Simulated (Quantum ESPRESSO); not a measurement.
## Collinear magnetic orders of CrSe2 with Quantum ESPRESSO

Wanted: the moments of CrSe2 and the energy of each order that was tried.

Main program and level: Quantum ESPRESSO 7.5; LDA; plane waves with GBRV 1.5 LDA potentials, no spin-orbit coupling.

## (1) The starting structure

The structure is trigonal, space group P-3m1 (No. 164). The conventional cell has a = 3.528 Å, b = 3.528 Å, c = 5.773 Å, α = 90.00°, β = 90.00°, γ = 120.00°. Nearest to Cr lie 6 Se at 2.49 Å. Se has 3 Cr at 2.49 Å nearest. Farther neighbours and most contacts between anions are not listed.

The cell comes from Materials Project 2023-11-01, a database of computed structures, and need not be the stable phase.

## (2) Run 1, typed as ferro +

The signs are those of the starting moments on the seeded atoms, the atoms that are given a moment.

Contents of pw.in:

```
&CONTROL
  calculation = 'scf'
  prefix = 'pwscf'
  outdir = './tmp'
  pseudo_dir = './pseudo'
  disk_io = 'nowf'
/
&SYSTEM
  ibrav = 0
  celldm(1) = 8
  nat = 3
  ntyp = 2
  ecutwfc = 40
  ecutrho = 280
  nbnd = 22
  occupations = 'smearing'
  smearing = 'fd'
  degauss = 0.00367493
  nspin = 2
  starting_magnetization(1) = 0.2143
  starting_magnetization(2) = 0
/
&ELECTRONS
  conv_thr = 6d-09
  electron_maxstep = 150
  mixing_beta = 0.3
/
ATOMIC_SPECIES
Cr     51.9961 cr_lda_v1.5.uspp.F.UPF
Se     78.9710 se_lda_v1.uspp.F.UPF
CELL_PARAMETERS alat
   0.8333847648077    0.0000000000000    0.0000000000000
  -0.4166923824039    0.7217323774408    0.0000000000000
   0.0000000000000    0.0000000000000    1.3636799600999
ATOMIC_POSITIONS crystal
Cr      0.0000000000    0.0000000000    0.0000000000
Se      0.6666666700    0.3333333300    0.7528510100
Se      0.3333333300    0.6666666700    0.2471489900
K_POINTS automatic
6 6 6 0 0 0
```

Run with:

```sh
OMP_NUM_THREADS=1 mpirun -n 4 pw.x -nk 4 -in pw.in > pw.out
```

What it wrote:

```text
Program PWSCF v.7.5 starts

     Message from routine setup:
     using ibrav=0 with symmetry is DISCOURAGED, use correct ibrav instead

     K-points division:     npool     =       4
     Subspace diagonalization in iterative solution of the eigenvalue problem:

     G-vector sticks info
     --------------------
     sticks:   dense  smooth     PW     G-vecs:    dense   smooth      PW
     Sum         847     499    151                33233    14401    2491

     Using Slab Decomposition

     bravais-lattice index     =            0
     lattice parameter (alat)  =       8.0000  a.u.
     unit-cell volume          =     419.9564 (a.u.)^3
     number of atoms/cell      =            3
     number of atomic types    =            2
     number of electrons       =        26.00
     number of Kohn-Sham states=           22
     kinetic-energy cutoff     =      40.0000  Ry
     charge density cutoff     =     280.0000  Ry
     scf convergence threshold =      6.0E-09
     mixing beta               =       0.3000
     number of iterations used =            8  plain     mixing
     Exchange-correlation= SLA  PZ   NOGX NOGC
                           (   1   1   0   0   0   0   0)

     celldm(1)=   8.000000  celldm(2)=   0.000000  celldm(3)=   0.000000
     celldm(4)=   0.000000  celldm(5)=   0.000000  celldm(6)=   0.000000

     crystal axes: (cart. coord. in units of alat)
               a(1) = (   0.833385   0.000000   0.000000 )
               a(2) = (  -0.416692   0.721732   0.000000 )
               a(3) = (   0.000000   0.000000   1.363680 )

     reciprocal axes: (cart. coord. in units 2 pi/alat)
               b(1) = (  1.199926  0.692778 -0.000000 )
               b(2) = (  0.000000  1.385555  0.000000 )
               b(3) = (  0.000000 -0.000000  0.733310 )

     PseudoPot. # 1 for Cr read from file:
     cr_lda_v1.5.uspp.F.UPF
     Pseudo is Ultrasoft + core correction, Zval = 14.0
     Generated by new atomic code, or converted to UPF format
     Using radial grid of  857 points,  6 beta functions with:
                l(1) =   0
                l(2) =   0
                l(3) =   1
                l(4) =   1
                l(5) =   2
                l(6) =   2
     Q(r) pseudized with  8 coefficients,  rinner =    0.950   0.950   0.950
                                                       0.950   0.950

     PseudoPot. # 2 for Se read from file:
     se_lda_v1.uspp.F.UPF
     Pseudo is Ultrasoft + core correction, Zval =  6.0
     Generated by new atomic code, or converted to UPF format
     Using radial grid of  877 points,  6 beta functions with:
                l(1) =   0
                l(2) =   0
                l(3) =   1
                l(4) =   1
                l(5) =   2
                l(6) =   2
     Q(r) pseudized with  8 coefficients,  rinner =    1.300   1.300   1.300
                                                       1.300   1.300

     atomic species   valence    mass     pseudopotential
     Cr               14.00    51.99610     Cr( 1.00)
     Se                6.00    78.97100     Se( 1.00)

     Starting magnetic structure
     atomic species   magnetization
     Cr              0.214
     Se              0.000

     12 Sym. Ops., with inversion, found

   Cartesian axes

     site n.     atom                  positions (alat units)
         1        Cr     tau(   1) = (   0.0000000   0.0000000   0.0000000  )
         2        Se     tau(   2) = (   0.4166924   0.2405775   1.0266478  )
         3        Se     tau(   3) = (  -0.0000000   0.4811549   0.3370321  )

     number of k points=    34  Fermi-Dirac smearing, width (Ry)=  0.0037
                       cart. coord. in units 2pi/alat
        k(    1) = (   0.0000000   0.0000000   0.0000000), wk =   0.0046296
        k(    2) = (   0.0000000   0.0000000   0.1222183), wk =   0.0092593
        k(    3) = (   0.0000000   0.0000000   0.2444366), wk =   0.0092593
        k(    4) = (   0.0000000   0.0000000  -0.3666549), wk =   0.0046296
        k(    5) = (   0.0000000   0.2309259   0.0000000), wk =   0.0277778
        [... 29 further k-points ...]

     Dense  grid:    33233 G-vectors     FFT dimensions: (  36,  36,  60)

     Smooth grid:    14401 G-vectors     FFT dimensions: (  27,  27,  45)

     Check: negative core charge=   -0.000002
     Generating pointlists ...
     new r_m :   0.2423 (alat units)  1.9386 (a.u.) for type    1
     new r_m :   0.2423 (alat units)  1.9386 (a.u.) for type    2

     Initial potential from superposition of free atoms

     starting charge      24.9999, renormalised to      26.0000

     negative rho (up, down):  7.979E-04 5.134E-04
     Starting wfcs are   18 randomized atomic wfcs +    4 random wfcs

     Self-consistent Calculation

     iteration #  1     ecut=    40.00 Ry     beta= 0.30
     Davidson diagonalization with overlap
     ethr =  1.00E-02,  avg # of iterations =  5.2

     negative rho (up, down):  6.155E-04 8.901E-04

     total energy              =    -261.72402564 Ry
     estimated scf accuracy    <       0.82370647 Ry

     total magnetization       =     2.00 Bohr mag/cell
     absolute magnetization    =     2.37 Bohr mag/cell

     iteration #  2     ecut=    40.00 Ry     beta= 0.30
     Davidson diagonalization with overlap
     ethr =  3.17E-03,  avg # of iterations =  2.1

     negative rho (up, down):  4.184E-04 8.745E-04

     total energy              =    -261.64648384 Ry
     estimated scf accuracy    <       2.92964832 Ry

     total magnetization       =     2.15 Bohr mag/cell
     absolute magnetization    =     2.41 Bohr mag/cell

     iteration #  3     ecut=    40.00 Ry     beta= 0.30
     Davidson diagonalization with overlap
     ethr =  3.17E-03,  avg # of iterations =  1.1

     negative rho (up, down):  6.759E-05 1.169E-03

     total energy              =    -261.92941324 Ry
     estimated scf accuracy    <       0.10417593 Ry

     total magnetization       =     2.15 Bohr mag/cell
     absolute magnetization    =     2.73 Bohr mag/cell

     [... further iterations left out ...]

     iteration #  8     ecut=    40.00 Ry     beta= 0.30
     Davidson diagonalization with overlap
     ethr =  3.16E-08,  avg # of iterations =  4.4

     negative rho (up, down):  0.000E+00 1.626E-03

     total energy              =    -261.94181377 Ry
     estimated scf accuracy    <       0.00000678 Ry

     total magnetization       =     2.22 Bohr mag/cell
     absolute magnetization    =     2.96 Bohr mag/cell

     iteration #  9     ecut=    40.00 Ry     beta= 0.30
     Davidson diagonalization with overlap
     ethr =  2.61E-08,  avg # of iterations =  1.2

     negative rho (up, down):  0.000E+00 1.626E-03

     total energy              =    -261.94181430 Ry
     estimated scf accuracy    <       0.00000091 Ry

     total magnetization       =     2.22 Bohr mag/cell
     absolute magnetization    =     2.96 Bohr mag/cell

     iteration # 10     ecut=    40.00 Ry     beta= 0.30
     Davidson diagonalization with overlap
     ethr =  3.51E-09,  avg # of iterations =  2.5

     negative rho (up, down):  0.000E+00 1.627E-03

     total energy              =    -261.94181452 Ry
     estimated scf accuracy    <       0.00000012 Ry

     total magnetization       =     2.22 Bohr mag/cell
     absolute magnetization    =     2.97 Bohr mag/cell

     iteration # 11     ecut=    40.00 Ry     beta= 0.30
     Davidson diagonalization with overlap
     ethr =  4.66E-10,  avg # of iterations =  3.2

     negative rho (up, down):  0.000E+00 1.627E-03

     Magnetic moment per site  (integrated on atomic sphere of radius R)
     atom   1 (R=0.242)  charge= 12.1032  magn=  2.3462
     atom   2 (R=0.242)  charge=  3.6731  magn= -0.1364
     atom   3 (R=0.242)  charge=  3.6731  magn= -0.1364

     End of self-consistent calculation

     [... lines left out ...]
     the Fermi energy is     7.6143 ev

!    total energy              =    -261.94181460 Ry
     estimated scf accuracy    <          3.9E-09 Ry
     smearing contrib. (-TS)   =      -0.00119858 Ry
     internal energy E=F+TS    =    -261.94061602 Ry

     The total energy is F=E-TS. E is the sum of the following terms:
     one-electron contribution =    -141.82020771 Ry
     hartree contribution      =      80.13468727 Ry
     xc contribution           =     -80.74686166 Ry
     ewald contribution        =    -119.50823391 Ry

     total magnetization       =     2.22 Bohr mag/cell
     absolute magnetization    =     2.97 Bohr mag/cell

     convergence has been achieved in  11 iterations

=------------------------------------------------------------------------------=
   JOB DONE.
=------------------------------------------------------------------------------=
```

Elapsed: 13 s, on 4 MPI ranks of Intel Xeon Platinum 8375C at 2.90GHz (Ice Lake), shared host; peak memory 0.42 GiB; 52 s of CPU time.

Spin moment in the atom's sphere by atom:

| atom | spin moment in the atom's sphere (μB) |
| --- | --- |
| Cr1 | 2.35 |
| Se2 | -0.14 |
| Se3 | -0.14 |

Numbers from this step:

| Item | Value |
| --- | --- |
| smearing term TS | 0.01631 eV |
| magnetization | 2.222 μB |
| absolute magnetization | 2.967 μB |
| final state | ferromagnetic |

Spin density in the ac plane at fractional y = 0.000, with atoms of Cr within 0.2 Å of it.

Values in e/Å³, 22 rows by 14 columns, each cell a mean:
```
2.9 1.8 0.8 0.3 0.1 0.0 0.0 0.0 0.0 0.0 0.1 0.3 0.9 2.0
1.7 0.9 0.4 0.1 0.1 0.0 0.0 0.0 0.0 0.0 0.1 0.2 0.4 1.1
0.5 0.3 0.2 0.1 0.0 0.0 0.0 0.0 0.0 0.0 0.0 0.1 0.2 0.4
0.1 0.1 0.1 0.0 0.0 0.0 0.0 0.0 0.0 0.0 0.0 0.0 0.1 0.1
0.1 0.0 0.0 0.0 0.0 0.0 0.0 0.0 0.0 0.0 0.0 0.0 0.0 0.0
0.0 0.0 0.0 0.0 0.0 0.0 0.0 0.0 0.0 0.0 0.0 0.0 0.0 0.0
0.0 0.0 0.0 0.0 0.0 0.0 0.0 0.0 0.0 0.0 0.0 0.0 0.0 0.0
0.0 0.0 0.0 0.0 0.0 0.0 0.0 0.0 0.0 0.0 0.0 0.0 0.0 0.0
0.0 0.0 0.0 0.0 0.0 0.0 0.0 0.0 0.0 0.0 0.0 0.0 0.0 0.0
0.0 0.0 0.0 0.0 0.0 0.0 0.0 0.0 0.0 0.0 0.0 0.0 0.0 0.0
0.0 0.0 0.0 0.0 0.0 0.0 0.0 0.0 0.0 0.0 0.0 0.0 0.0 0.0
0.0 0.0 0.0 0.0 0.0 0.0 0.0 0.0 0.0 0.0 0.0 0.0 0.0 0.0
0.0 0.0 0.0 0.0 0.0 0.0 0.0 0.0 0.0 0.0 0.0 0.0 0.0 0.0
0.0 0.0 0.0 0.0 0.0 0.0 0.0 0.0 0.0 0.0 0.0 0.0 0.0 0.0
0.0 0.0 0.0 0.0 0.0 0.0 0.0 0.0 0.0 0.0 0.0 0.0 0.0 0.0
0.0 0.0 0.0 0.0 0.0 0.0 0.0 0.0 0.0 0.0 0.0 0.0 0.0 0.0
0.0 0.0 0.0 0.0 0.0 0.0 0.0 0.0 0.0 0.0 0.0 0.0 0.0 0.0
0.1 0.1 0.1 0.0 0.0 0.0 0.0 0.0 0.0 0.0 0.0 0.0 0.1 0.1
0.3 0.2 0.1 0.0 0.0 0.0 0.0 0.0 0.0 0.0 0.0 0.1 0.1 0.2
1.3 0.7 0.3 0.1 0.0 0.0 0.0 0.0 0.0 0.0 0.1 0.1 0.3 0.8
2.8 1.6 0.7 0.2 0.1 0.0 0.0 0.0 0.0 0.0 0.1 0.3 0.8 1.8
2.9 2.5 1.2 0.3 0.1 0.0 0.0 0.0 0.0 0.0 0.1 0.5 1.5 2.7
```
Columns run along a (3.5 Å), rows up along c (5.8 Å). Atoms in or near the plane, at fractional coordinates: Cr at (0.00, 0.00).

Valence density in the ac plane at fractional y = 0.000, with atoms of Cr within 0.2 Å of it. It is the smooth field of the valence electrons, not physical close to the nuclei.

Values in e/Å³, 22 rows by 14 columns, each cell a mean:
```
13 12  5  1  0  0  0  0  0  0  0  2  6 13
 8  5  2  1  0  0  0  0  0  0  0  1  2  6
 2  1  1  0  0  0  0  0  0  0  0  0  1  1
 0  0  0  0  0  0  0  0  0  0  0  0  0  0
 0  0  0  0  0  0  0  0  0  0  0  0  0  0
 0  0  0  0  0  0  0  0  0  0  0  0  0  0
 0  0  0  0  0  0  0  0  0  0  0  0  0  0
 0  0  0  0  0  0  0  0  0  0  0  0  0  0
 0  0  0  0  0  0  0  0  0  0  0  0  0  0
 0  0  0  0  0  0  0  0  0  0  0  0  0  0
 0  0  0  0  0  0  0  0  0  0  0  0  0  0
 0  0  0  0  0  0  0  0  0  0  0  0  0  0
 0  0  0  0  0  0  0  0  0  0  0  0  0  0
 0  0  0  0  0  0  0  0  0  0  0  0  0  0
 0  0  0  0  0  0  0  0  0  0  0  0  0  0
 0  0  0  0  0  0  0  0  0  0  0  0  0  0
 0  0  0  0  0  0  0  0  0  0  0  0  0  0
 0  0  0  0  0  0  0  0  0  0  0  0  0  0
 1  1  0  0  0  0  0  0  0  0  0  0  0  1
 6  4  1  1  0  0  0  0  0  0  0  1  2  4
13 10  4  1  0  0  0  0  0  0  0  1  5 12
 5 13  7  1  0  0  0  0  0  0  0  2  8 13
```
Columns run along a (3.5 Å), rows up along c (5.8 Å). Atoms in or near the plane, at fractional coordinates: Cr at (0.00, 0.00).

(Continued in part 2 of 2.)

[Logs and program files are shortened in this print: banners, set-up blocks, solver, clock and traceback lines can be left out without a mark of their own.]

[Logs are printed without paths, hosts, clocks, repeated set-up lines and the standing remarks that a program may print on its own settings, such as how far it seeks lower states.]

[Hosts, paths, dates, database ids (printed as entryN), source tags and the programs' standing remarks are cut or masked in the printed files.]

[Where a cell is said to come from a database of computed structures, the database is the Materials Project.]
